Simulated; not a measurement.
# MoSeS (model structure) sheet: optical absorption

A sheet has no bulk dielectric constant, so the results for MoSeS (model structure) are given per area. The structure is a model built here, which may or may not match a known phase.

Program: an electronic-structure code. Level of theory: DFT, PBE, plane-wave PAW, default files, scalar-relativistic, independent-particle optical response without local fields. Results are calculated unless marked as measured.

**1. Set-up**

The cell holds 3 atoms: 1 Mo, 1 Se and 1 S. Cell: a = 3.289 Å, b = 3.289 Å, c = 30.142 Å, α = 90.0°, β = 90.0°, γ = 60.0°. The S of the upper face replaced by Se in a single layer of MoS2. Vacuum lies along c. The height across the vacuum is the one that the program set for its solve, not the one typed.

**2. Relaxation**

The structure was built or cut out here, so it is relaxed before any spectrum is computed.

This step: DFT, PBE, plane-wave PAW, default files, scalar-relativistic, relaxation.

File input.yaml:

```yaml
crystal:
  lattice:
    - [3.28860577, 0.0, 0.0]
    - [1.64430288, 2.84801614, 0.0]
    - [0.0, 0.0, 19.05749833]
  atoms:
    - { symbol: Mo, position: [0.33333333, 0.33333333, 0.5] }
    - { symbol: Se, position: [0.66666667, 0.66666667, 0.58319284] }
    - { symbol: S, position: [0.0, 0.0, 0.41680716] }
  periodic: [true, true, false]
kpoints:
  mp_grid: { grid: [8, 8, 1] }
scf:
  occupations: { method: fermi_dirac, width: 0.05 }
hamiltonian:
  xc: pbe
  pseudopotentials: { kind: paw }
output:
  forces: true
  stress: true
relax:
  f_tol: 0.02
  max_steps: 50
  cell: {}
```

Run with:

```bash
> dft run input.yaml --threads 4 --pin off --max-ram 8192MiB --backend cpu --events-out ev --progress --plain --runs-dir out
```

Numbers of over 12 decimals in the logs are rounded to 6 here.

Log:

```text
Warning: crystal.periodic: the lattice vector that does not repeat stood 0.000° off the slab's normal, 19.057 Å along it as the deck builds it. The run solves the slab on a vector along the normal, 30.142 Å long, with every atom where it was (on the deck's vector they left 15.89 Å outside them, and the widest stretch free of ions among them is 1.59 Å). A fractional position that the run reports is one of the run's ce [...]
crystal.periodic: the lattice vector that does not repeat stood 0.000° off the slab's normal, 19.057 Å along it as the deck builds it. The run solves the slab on a vector along the normal, 30.142 Å long, with every atom where it was (on the deck's vector they left 15.89 Å outside them, and the widest stretch free of ions among them is 1.59 Å). A fractional position that the run reports is one of the run's cell, which [...]
Engine: dft, x86_64-unknown-linux-gnu
Pseudopotentials: kind: paw
Pseudopotential: Mo, paw, valence charge 14, recommended cutoff 420 eV (normal), Mo.paw
Pseudopotential: Se, paw, valence charge 16, recommended cutoff 420 eV (normal), Se.paw
Pseudopotential: S, paw, valence charge 6, recommended cutoff 420 eV (normal), S.paw
Functional definition: PBE
  parameter kappa = 0.804
  parameter beta = 0.066725
  exchange = pbe_x(kappa = kappa, mu = beta*pi^2/3)
  correlation = pbe_c(beta = beta)
Crystal: 3 atoms, lattice volume = 282.308 Å³
Basis set: ecut = 420 eV, 5609 PW (Γ), exchange–correlation on 48×48×432 points (8 copies of the dense FFT grid, shifted against one another)
Bands: 22, of which v1, the nominal top of the filled ones, is band 18 counted from 1 (17 counted from 0)
Symmetry: 6 space group operations
Space group: P3m1 (ITA 156), of the structure as read, at distance tolerance 6.6e-5 Å
k-points: 10 of 64 (time reversal used)
Non-local potential: Mo, projectors of the file, l = 0: 3, l = 1: 2, l = 2: 2, l = 3: 1
Non-local potential: Se, projectors of the file, l = 0: 2, l = 1: 2, l = 2: 3, l = 3: 1
Non-local potential: S, projectors of the file, l = 0: 2, l = 1: 2, l = 2: 2
PAW form: soft (Blöchl's): semilocal exchange-correlation on the pseudo side does not see the compensation charge
PAW one-centre angular grid: Mo, 590 points (default); XC on 64 Gauss nodes
PAW one-centre angular grid: Se, 590 points (default); XC on 64 Gauss nodes
PAW one-centre angular grid: S, 110 points (default); XC on 64 Gauss nodes
Initial density: superposition of atomic densities (neutral atoms: chi_scale 0, normalization atom), corrected by the library's trained network
Initial wavefunctions: pseudopotential atomic-orbital guess
Functional: x = pbe(κ = 0.804, μ = 0.219515), c = pbe(β = 0.066725)
SCF iter   1: F=—  HF=-11328.576556 eV  |F-HF|=—  |Δ(HF+E_count)|=         —  Δρ=3.28e-3  dr2=1.21e-1  ethr=1.77e-3  ⟨swp⟩=13.7  Hψ=1772  notcnv=0
preconditioner: auto → LDOS  [insulator: Δε(μ)=0.264 eV  Ē_g=7.633 eV  σ=0.050 eV  W_gap=0.78  n_scr=18 (ndim 8)  ℏωp=9.4 eV  f_vac=0.769  D(μ)=1.37/eV (n_scr^D=8)  ε∞_Penn≈2.5  β→1.0]
SCF iter   2: F=—  HF=-11328.568482 eV  |F-HF|=—  |Δ(HF+E_count)|=   8.07e-3  Δρ=1.55e-3  dr2=1.84e-2  ethr=3.36e-4  ⟨swp⟩=3.5  Hψ=455  notcnv=0
SCF iter   3: F=—  HF=-11328.565973 eV  |F-HF|=—  |Δ(HF+E_count)|=   2.51e-3  Δρ=2.00e-4  dr2=2.15e-4  ethr=5.12e-5  ⟨swp⟩=3.0  Hψ=360  notcnv=0
SCF iter   4: F=—  HF=-11328.566049 eV  |F-HF|=—  |Δ(HF+E_count)|=   7.60e-5  Δρ=5.33e-5  dr2=1.05e-5  ethr=5.97e-7  ⟨swp⟩=3.4  Hψ=507  notcnv=0
SCF iter   5: F=—  HF=-11328.566065 eV  |F-HF|=—  |Δ(HF+E_count)|=   1.59e-5  Δρ=1.39e-5  dr2=1.21e-6  ethr=2.93e-8  ⟨swp⟩=3.4  Hψ=415  notcnv=0
SCF iter   6: F=-11328.566065 eV  HF=-11328.566065 eV  |F-HF|=1.56e-7  |Δ(HF+E_count)|=   5.07e-7  Δρ=4.47e-6  dr2=4.93e-8  ethr=2.78e-10  ⟨swp⟩=6.2  Hψ=1372  notcnv=0
SCF 1 converged in 6 iterations: F = -11328.566065 eV  dr2 = 4.93e-8
  greatest PAW one-centre occupation: 1.000 electrons in one spin orbital (limit 2), on the Se atom at site 1 (counted from 0), in its partial waves of l = 2
relax step   1: F+E_penalty+E_count = -11328.56606549 eV  Δ(F+E_penalty+E_count) = +0.000e0 eV  max|allowed force component| = 2.476e0 eV/Å  Δτ_max = 0.0000 Å  P = +1.012 N/m  Ω = 282.308 Å³  fix = [c, alpha, beta]  reactions: c +0.000 N/m  (6 SCF iters, dr2 threshold 1.00e-7 eV, accepted)
Crystal: 3 atoms, lattice volume = 277.169 Å³
Basis set: ecut = 420 eV, 5513 PW (Γ), exchange–correlation on 48×48×432 points (8 copies of the dense FFT grid, shifted against one another)
Initial density: handed on by an earlier stage of this run
Initial wavefunctions: those handed on with the density
iter 1 solved again at ethr=2.27e-4 eV; its pass at ethr=3.10e-3 eV (dr2=8.18e-2 eV) is discarded
SCF iter   1: F=—  HF=-11328.745960 eV  |F-HF|=—  |Δ(HF+E_count)|=         —  Δρ=4.51e-3  dr2=7.66e-2  ethr=2.27e-4  ⟨swp⟩=3.0  Hψ=1720  notcnv=0
preconditioner: auto → LDOS  [insulator: Δε(μ)=0.272 eV  Ē_g=7.518 eV  σ=0.050 eV  W_gap=0.88  n_scr=18 (ndim 8)  ℏωp=9.5 eV  f_vac=0.763  D(μ)=0.69/eV (n_scr^D=6)  ε∞_Penn≈2.6  β→1.0]
SCF iter   2: F=—  HF=-11328.749100 eV  |F-HF|=—  |Δ(HF+E_count)|=   3.14e-3  Δρ=3.27e-3  dr2=1.07e-1  ethr=2.13e-4  ⟨swp⟩=3.6  Hψ=470  notcnv=0
SCF iter   3: F=—  HF=-11328.735783 eV  |F-HF|=—  |Δ(HF+E_count)|=   1.33e-2  Δρ=8.12e-4  dr2=6.55e-3  ethr=2.13e-4  ⟨swp⟩=3.3  Hψ=408  notcnv=0
SCF iter   4: F=—  HF=-11328.734952 eV  |F-HF|=—  |Δ(HF+E_count)|=   8.31e-4  Δρ=1.69e-4  dr2=1.60e-4  ethr=1.82e-5  ⟨swp⟩=3.0  Hψ=400  notcnv=0
SCF iter   5: F=—  HF=-11328.734878 eV  |F-HF|=—  |Δ(HF+E_count)|=   7.44e-5  Δρ=5.27e-5  dr2=1.50e-5  ethr=4.45e-7  ⟨swp⟩=4.3  Hψ=547  notcnv=0
SCF iter   6: F=—  HF=-11328.734879 eV  |F-HF|=—  |Δ(HF+E_count)|=   1.18e-6  Δρ=1.67e-5  dr2=1.48e-6  ethr=4.15e-8  ⟨swp⟩=3.2  Hψ=432  notcnv=0
SCF iter   7: F=-11328.734880 eV  HF=-11328.734880 eV  |F-HF|=9.61e-8  |Δ(HF+E_count)|=   3.47e-7  Δρ=4.43e-6  dr2=3.73e-8  ethr=8.33e-10  ⟨swp⟩=7.8  Hψ=1077  notcnv=0
SCF 2 converged in 7 iterations: F = -11328.734880 eV  dr2 = 3.73e-8
relax step   2: F+E_penalty+E_count = -11328.73487966 eV  Δ(F+E_penalty+E_count) = -1.688e-1 eV  max|allowed force component| = 3.867e-1 eV/Å  Δτ_max = 0.1283 Å  P = -1.861 N/m  Ω = 277.169 Å³  energy of the carried Pulay correction = +1.327e-4 eV  fix = [c, alpha, beta]  reactions: c -0.000 N/m  (7 SCF iters, dr2 threshold 3.00e-7 eV, accepted)
Crystal: 3 atoms, lattice volume = 272.343 Å³
Basis set: ecut = 420 eV, 5429 PW (Γ), exchange–correlation on 48×48×432 points (8 copies of the dense FFT grid, shifted against one another)
iter 1 solved again at ethr=3.09e-5 eV; its pass at ethr=3.10e-3 eV (dr2=1.11e-2 eV) is discarded
SCF iter   1: F=—  HF=-11328.747430 eV  |F-HF|=—  |Δ(HF+E_count)|=         —  Δρ=1.07e-3  dr2=1.26e-2  ethr=3.09e-5  ⟨swp⟩=2.4  Hψ=1654  notcnv=0
preconditioner: auto → LDOS  [insulator: Δε(μ)=0.287 eV  Ē_g=7.652 eV  σ=0.050 eV  W_gap=0.89  n_scr=18 (ndim 8)  ℏωp=9.5 eV  f_vac=0.764  D(μ)=0.55/eV (n_scr^D=4)  ε∞_Penn≈2.6  β→1.0]
SCF iter   2: F=—  HF=-11328.748862 eV  |F-HF|=—  |Δ(HF+E_count)|=   1.43e-3  Δρ=1.42e-3  dr2=2.46e-2  ethr=3.09e-5  ⟨swp⟩=2.1  Hψ=335  notcnv=0
SCF iter   3: F=—  HF=-11328.745964 eV  |F-HF|=—  |Δ(HF+E_count)|=   2.90e-3  Δρ=1.91e-4  dr2=4.32e-4  ethr=3.09e-5  ⟨swp⟩=2.1  Hψ=312  notcnv=0
SCF iter   4: F=—  HF=-11328.746022 eV  |F-HF|=—  |Δ(HF+E_count)|=   5.81e-5  Δρ=7.63e-5  dr2=5.81e-5  ethr=1.20e-6  ⟨swp⟩=3.4  Hψ=413  notcnv=0
SCF iter   5: F=—  HF=-11328.746008 eV  |F-HF|=—  |Δ(HF+E_count)|=   1.37e-5  Δρ=2.69e-5  dr2=4.47e-6  ethr=1.61e-7  ⟨swp⟩=3.0  Hψ=335  notcnv=0
SCF iter   6: F=—  HF=-11328.746008 eV  |F-HF|=—  |Δ(HF+E_count)|=   8.42e-9  Δρ=1.10e-5  dr2=1.09e-6  ethr=1.24e-8  ⟨swp⟩=3.8  Hψ=510  notcnv=0
SCF iter   7: F=-11328.746008 eV  HF=-11328.746008 eV  |F-HF|=4.74e-8  |Δ(HF+E_count)|=   1.76e-7  Δρ=3.14e-6  dr2=6.12e-8  ethr=8.33e-10  ⟨swp⟩=7.2  Hψ=1045  notcnv=0
SCF 3 converged in 7 iterations: F = -11328.746008 eV  dr2 = 6.12e-8
relax step   3: F+E_penalty+E_count = -11328.74600820 eV  Δ(F+E_penalty+E_count) = -1.113e-2 eV  max|allowed force component| = 3.006e-1 eV/Å  Δτ_max = 0.0202 Å  P = +0.221 N/m  Ω = 272.343 Å³  energy of the carried Pulay correction = +2.594e-4 eV  fix = [c, alpha, beta]  reactions: c +0.000 N/m  (7 SCF iters, dr2 threshold 3.00e-7 eV, accepted)
[...]
relax step   4: F+E_penalty+E_count = -11328.74940418 eV  Δ(F+E_penalty+E_count) = -3.396e-3 eV  max|allowed force component| = 1.695e-2 eV/Å  Δτ_max = 0.0149 Å  P = -0.037 N/m  Ω = 271.631 Å³  energy of the carried Pulay correction = +2.783e-4 eV  fix = [c, alpha, beta]  reactions: c -0.000 N/m  (6 SCF iters, dr2 threshold 3.00e-7 eV, accepted)
Initial wavefunctions: pseudopotential atomic-orbital guess (no wavefunctions were taken with the density)
iter 1 solved again at ethr=6.89e-8 eV; its pass at ethr=3.10e-3 eV (dr2=2.48e-5 eV) is discarded
SCF iter   1: F=—  HF=-11328.749161 eV  |F-HF|=—  |Δ(HF+E_count)|=         —  Δρ=2.38e-5  dr2=2.45e-7  ethr=6.89e-8  ⟨swp⟩=6.6  Hψ=2778  notcnv=0
preconditioner: auto → LDOS  [insulator: Δε(μ)=0.271 eV  Ē_g=7.638 eV  σ=0.050 eV  W_gap=0.87  n_scr=18 (ndim 8)  ℏωp=9.6 eV  f_vac=0.764  D(μ)=0.68/eV (n_scr^D=6)  ε∞_Penn≈2.6  β→1.0]
SCF iter   2: F=—  HF=-11328.749128 eV  |F-HF|=—  |Δ(HF+E_count)|=   3.28e-5  Δρ=4.88e-6  dr2=1.67e-7  ethr=6.80e-10  ⟨swp⟩=3.9  Hψ=553  notcnv=0
SCF iter   3: F=—  HF=-11328.749128 eV  |F-HF|=—  |Δ(HF+E_count)|=   3.38e-8  Δρ=2.24e-6  dr2=7.41e-8  ethr=4.63e-10  ⟨swp⟩=2.9  Hψ=446  notcnv=0
SCF iter   4: F=—  HF=-11328.749128 eV  |F-HF|=—  |Δ(HF+E_count)|=   1.82e-9  Δρ=6.53e-7  dr2=2.46e-9  ethr=2.06e-10  ⟨swp⟩=1.9  Hψ=292  notcnv=0
SCF iter   5: F=—  HF=-11328.749128 eV  |F-HF|=—  |Δ(HF+E_count)|=  6.73e-11  Δρ=1.75e-7  dr2=1.56e-10  ethr=6.83e-12  ⟨swp⟩=3.2  Hψ=502  notcnv=0
SCF iter   6: F=—  HF=-11328.749128 eV  |F-HF|=—  |Δ(HF+E_count)|=  1.87e-10  Δρ=5.99e-8  dr2=2.70e-11  ethr=1.00e-12  ⟨swp⟩=2.8  Hψ=388  notcnv=0
SCF iter   7: F=-11328.749128 eV  HF=-11328.749128 eV  |F-HF|=1.46e-11  |Δ(HF+E_count)|=  8.91e-11  Δρ=1.31e-8  dr2=4.45e-13  ethr=1.00e-12  ⟨swp⟩=10.1  Hψ=1402  notcnv=0
SCF 5 converged in 7 iterations: F = -11328.749128 eV  dr2 = 4.45e-13
relax step   5: F+E_penalty+E_count = -11328.74912822 eV  Δ(F+E_penalty+E_count) = +2.760e-4 eV  max|allowed force component| = 1.691e-2 eV/Å  Δτ_max = 0.0000 Å  P = -0.037 N/m  Ω = 271.631 Å³  fix = [c, alpha, beta]  reactions: c -0.000 N/m  stress off target by 3.69e-2 N/m on what of the cell is left free  SCF on the basis re-selected at this cell (its energy is not comparable with the rows above)  (7 SCF iters)
basis re-selected at this cell: Δ(F+E_penalty+E_count) = +2.760e-4 eV, ΔP = +0.000 N/m vs the last step (what re-selecting the basis moved, of the pressure what is left beyond the Pulay correction that the steps carried, after the strain that the cell walked since its last selection, with what the two solves' SCF thresholds leave and, on support functions, any second-order correction that the steps lacked; it is no m [...]
SCF converged after 7 iterations
Free energy (F): -11328.749128 eV
Harris-Foulkes:  -11328.749128 eV  (|F-HF|=1.46e-11)
Internal energy: -11328.741849 eV  (E = F + TS)
E sigma→0 (E₀):  -11328.745489 eV
Entropy (-TS):   -0.007279 eV (-2.426 meV/atom)
Fermi energy:    -4.844290 eV
--- Per-component energies (eV) ---
  E_band       = -1097.644853
  E_kinetic    = 665.931679
  E_local      = -81621.645599  (includes V_loc(G=0)·N_el)
  E_nonlocal   = -423.907619
  E_hartree    = 40313.360728
  E_xc         = -384.598488
  E_vxc        = -414.372980  (∫ρ·V_xc dr)
  E_paw        = -5713.081566  (= ΣΔE_a)
  E_vpaw       = 69.628739  (= ΣTr[D̂ρ^β])
  E_aug_tail   = -0.000549  (compensation charges beyond the density's cutoff)
  E_ewald      = 35835.199565
  E_smearing   = -0.007279  (= −TS)
  E_closure    = 0.000000  (closes the sum)
  Σ components = -11328.749128   (vs F -11328.749128, Δ=0.00e0)
--- Forces (eV/Å), atoms counted from 1 ---
  atom   1  Mo    -0.00000000    -0.00000000     0.01691339
  atom   2  Se    -0.00000000     0.00000000    -0.00626611
  atom   3  S      0.00000000     0.00000000    -0.01064717
  max |Σ_I F_I| component: 1.14e-7 eV/Å
--- 2D stress c σ (N/m, compression-positive) ---
       -0.036942       0.000000      -0.000000
        0.000000      -0.036942      -0.000000
       -0.000000      -0.000000      -0.000000
  P = ½ c Tr σ = -0.0369 N/m
--- Relaxed structure (4 steps of the walk, 4 accepted, 1 SCFs on fresh bases) ---
  F+E_penalty+E_count = -11328.74912822 eV   max|allowed force component| = 1.691e-2 eV/Å   (the final SCF, on the basis selected at the relaxed cell)
  cell:  # Å, volume = 271.6315 Å³
    - [3.225821, 2.831638307885547e-9, 0]
    - [1.612910, 2.793643, 0]
    - [0, 0, 30.141790]
  atoms:
    - { symbol: Mo, position: [0.333333, 0.333333, 0.313393] }
    - { symbol: Se, position: [0.666667, 0.666667, 0.372621] }
    - { symbol: S, position: [0, -3.9114309660451176e-19, 0.262378] }
```

Run time: 7.8 s. Hardware: 4 threads of Intel Xeon Platinum 8488C (Sapphire Rapids), shared host; peak memory 0.63 GiB.

With the open boundary the program solves in a cell lengthened to 30.1 Å along the normal; volumes below are of that cell.

The steps of the relaxation:

| step | energy less that of the first step (eV) | largest force component (eV/Å) | volume (Å³) |
| --- | --- | --- | --- |
| 1 | 0.0000 | 2.4758 | 282.31 |
| 2 | -0.1688 | 0.3867 | 277.17 |
| 3 | -0.1799 | 0.3006 | 272.34 |
| 4 | -0.1833 | 0.0169 | 271.63 |
| 5* | -0.1831 | 0.0169 | 271.63 |

Relaxation steps marked * repeat the geometry before them on a plane-wave basis chosen anew for their cell, so energy and pressure can jump there.

The run keeps the 6 symmetry operations that it works with, so distortions that break them were not tested.

| cell as run | before | after | change |
| --- | --- | --- | --- |
| a (Å) | 3.289 | 3.226 | -1.9 % |
| b (Å) | 3.289 | 3.226 | -1.9 % |

The atoms that moved most (Å, along periodic axes as changes of fractional coordinates times the final cell, across vacuum about the mean position):

| atom | dx | dy | dz | length |
| --- | --- | --- | --- | --- |
| Se2 | 0.000 | 0.000 | 0.117 | 0.117 |
| Mo1 | 0.000 | 0.000 | -0.083 | 0.083 |
| S3 | 0.000 | 0.000 | -0.035 | 0.035 |

Final coordinates:

```xyz
3
Lattice="3.2258 0.0000 0.0000 1.6129 2.7936 0.0000 0.0000 0.0000 30.1418" Properties=species:S:1:pos:R:3
Mo    1.6129    0.9312    9.4462
Se    3.2258    1.8624   11.2315
S     0.0000    0.0000    7.9085
```

The relaxation ends with a largest force component of 0.017 eV/Å.

(Continued in part 2 of 2.)

[Logs are printed without paths, hosts, clocks, repeated set-up lines and the standing remarks that a program may print on its own settings, such as how far it seeks lower states.]

[Hosts, paths, dates, database ids (printed as entryN), source tags and the programs' standing remarks are cut or masked in the printed files.]
